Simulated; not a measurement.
## MnF2: exchange against the Hubbard U, a fit and a prediction

How does one exchange coupling of MnF2 follow the Hubbard U? One row of the series is withheld as a test of the fit.

Program: an electronic-structure code. Level of theory: PBEsol with U = 4 eV on Mn d; plane-wave spin-polarised DFT, collinear, default PAW files, exchange couplings from one run's states. Results are calculated unless marked as measured.

In doubt: warnings of the run leave room for a lower electronic state (in some of the runs), so energies may not be the lowest and differences between runs may mislead.

**1. Set-up**

Symmetry: Pbcn, No. 60, orthorhombic system. Conventional cell: a = 4.938 Å, b = 5.807 Å, c = 5.362 Å, α = 90.00°, β = 90.00°, γ = 90.00°. Nearest to Mn lie 6 F at 2.08 to 2.17 Å. Nearest to F lie 3 Mn at 2.08 to 2.17 Å. Farther neighbours and most contacts between anions are not listed.

**2. The reference run**

Contents of input.yaml:

```yaml
crystal:
  lattice:
    - [4.93776393, 0.0, 0.0]
    - [0.0, 5.80696703, 0.0]
    - [0.0, 0.0, 5.36183097]
  atoms:
    - { symbol: Mn, position: [0.5, 0.17124219, 0.75], spin: 4.2 }
    - { symbol: Mn, position: [0.0, 0.32875781, 0.25], spin: -4.2 }
    - { symbol: Mn, position: [0.5, 0.82875781, 0.25], spin: 4.2 }
    - { symbol: Mn, position: [0.0, 0.67124219, 0.75], spin: -4.2 }
    - { symbol: F, position: [0.72942728, 0.10475146, 0.07793236] }
    - { symbol: F, position: [0.22942728, 0.39524854, 0.92206764] }
    - { symbol: F, position: [0.77057272, 0.39524854, 0.57793236] }
    - { symbol: F, position: [0.27057272, 0.10475146, 0.42206764] }
    - { symbol: F, position: [0.72942728, 0.89524854, 0.57793236] }
    - { symbol: F, position: [0.22942728, 0.60475146, 0.42206764] }
    - { symbol: F, position: [0.77057272, 0.60475146, 0.07793236] }
    - { symbol: F, position: [0.27057272, 0.89524854, 0.92206764] }
magnetization:
  spin_polarized: true
kpoints:
  mp_grid: { grid: [6, 4, 4] }
  band_path:
    path:
      - [0.0, 0.0, 0.0]
      - [0.0, 0.5, 0.0]
      - [0.0, 0.5, 0.5]
      - [0.0, 0.0, 0.5]
      - [0.0, 0.0, 0.0]
      - [-0.5, 0.0, 0.5]
      - [-0.5, 0.5, 0.5]
    npoints: 11
hamiltonian:
  xc: pbesol
  hubbard:
    sites: [{ species: Mn, l: d, u_eff: 4.0, starting_ns: occupation_matrices }]
    projectors: ortho-atomic
scf:
  occupations: { method: fermi_dirac, width: 0.05 }
  lower_state_search: "off"
output:
  write_bands: true
  eigenstates:
    nscf_kmesh: { grid: [6, 4, 4] }
    top_band: c87
    exchange_couplings: { magnetic: [{ species: Mn }] }
checkpoint:
  read: ground.run
```

Started as:

```sh
$ dft run input.yaml --threads 4 --pin off --max-ram 15360MiB --backend cpu --events-out ev --progress --plain --runs-dir out
```

Numbers of over 12 decimals in the logs are rounded to 6 here.

What it wrote:

```text
[...]
k-point 1 ↑: bands = [... 54 lower, 4.6929, 4.9044, 5.1943, 5.4092, 9.5494, 11.2685, 11.3201, 11.3516, ... 18 higher]
  k-point 2 ↑: bands = [... 54 lower, 4.7179, 4.7179, 5.3865, 5.3865, 10.9445, 10.9445, 11.2385, 11.2385, ... 18 higher]
  k-point 41 ↓: bands = [... 54 lower, 4.6561, 4.6561, 5.3011, 5.3011, 11.3263, 11.3263, 11.4541, 11.4541, ... 18 higher]
Occupation matrices written to <dir>
[key lines of the parts left out:]
SCF converged after 13 iterations
Magnetization: 0.0000 μB (58.0000 up, 58.0000 down)
Free energy (F): -21880.912113 eV
Fermi energy:    7.265583 eV
```

Elapsed: 7.4 min, on 4 threads of Arm Neoverse V2, shared host; peak memory 2 GiB.

The state is antiferromagnetic, the couplings are taken by the formula for constrained moments, and E = −Σ J_ij e_i·e_j over ordered pairs of unit vectors. The series follows the Mn–Mn pairs at 3.76 Å that are the strongest in this run. The other runs read the same saved state with another U_eff and converge it again.

**3. The series**

| U (eV) | J (meV) | mean-field temperature (K) | largest moment (μB) | cheapest rotation on the mesh | gap |
| --- | --- | --- | --- | --- | --- |
| 0 | -4.112 | 225 | 4.11 | not negative | open |
| 2.4 | ? | ? | ? | ? | ? |
| 4 | -1.48 | 94.0 | 4.19 | not negative | open |
| 5.6 | -1.031 | 71.3 | 4.21 | not negative | open |

The cheapest rotation is the lowest energy of a small turn of the moments; a negative one marks a state that is not the lowest by its couplings. Wanted: J at U = 2.4 eV.

**4. The fit**

As a first guess: antiferromagnetic exchange by virtual hops, direct or through an anion, goes as t²/(U + Δ) in its simplest form, with a hopping t and an offset Δ that U does not change. Then 1/|J| is a straight line in U: 1/|J| = a + b U.

| x = U | y = 1/\|J\| | x − x̄ | y − ȳ | fit |
| --- | --- | --- | --- | --- |
| 0 | 0.2432 | -3.20 | -0.386 | 0.2276 |
| 4 | 0.6757 | 0.800 | 0.0461 | 0.7301 |
| 5.6 | 0.9699 | 2.4 | 0.340 | 0.9311 |

With x̄ = 3.200 and ȳ = 0.6296, least squares gives b = Σ(x − x̄)(y − ȳ)/Σ(x − x̄)² = 0.1256 and a = ȳ − b x̄ = 0.2276. At x = 2.4 the line gives y = 0.5291, so J = -1.89 meV.

**5. Outcome**

* J predicted by the fit: -1.89 meV
* J of the withheld run: -2.16 meV
* mean-field temperature of the withheld run: 128 K
* largest moment of the withheld run: 4.17 μB
* its cheapest rotation and gap: not negative, open

In words: The fit predicts -1.89 meV, and the withheld run gave -2.16 meV: a miss of 13 %. The line holds the rows used within 8 % of J. No offset Δ is read from this fit.

What this leaves open: Temperatures are mean-field values for classical spins, which lie above the model's own transition. Against total energies, these couplings put the other orders at 13 meV («antiferro +−−+», self-consistent 7.9), 12 meV («ferri +++−», self-consistent 8.8), 14 meV («antiferro ++−−», self-consistent 9.2) and 22 meV («ferro ++++», self-consistent 18) a magnetic atom above «antiferro +−+−» (free energies at a smearing of 0.05 eV; pairs out to 9.3 Å, the last 1 Å of which moves the sums by up to 0.0029 meV; q in fractions of the reciprocal vectors of the smallest cell). The cell is a computed entry of a database, at its computed volume; whether it is the phase that this substance takes at low temperature was not checked, so the results belong to this structure alone. The program's own search for lower states was off in the run that this rests on.

[Logs and program files are shortened in this print: banners, set-up blocks, solver, clock and traceback lines can be left out without a mark of their own.]

[Logs are printed without paths, hosts, clocks, repeated set-up lines and the standing remarks that a program may print on its own settings, such as how far it seeks lower states.]

[Hosts, paths, dates, database ids (printed as entryN), source tags and the programs' standing remarks are cut or masked in the printed files.]

[Where a cell is said to come from a database of computed structures, the database is the Materials Project.]
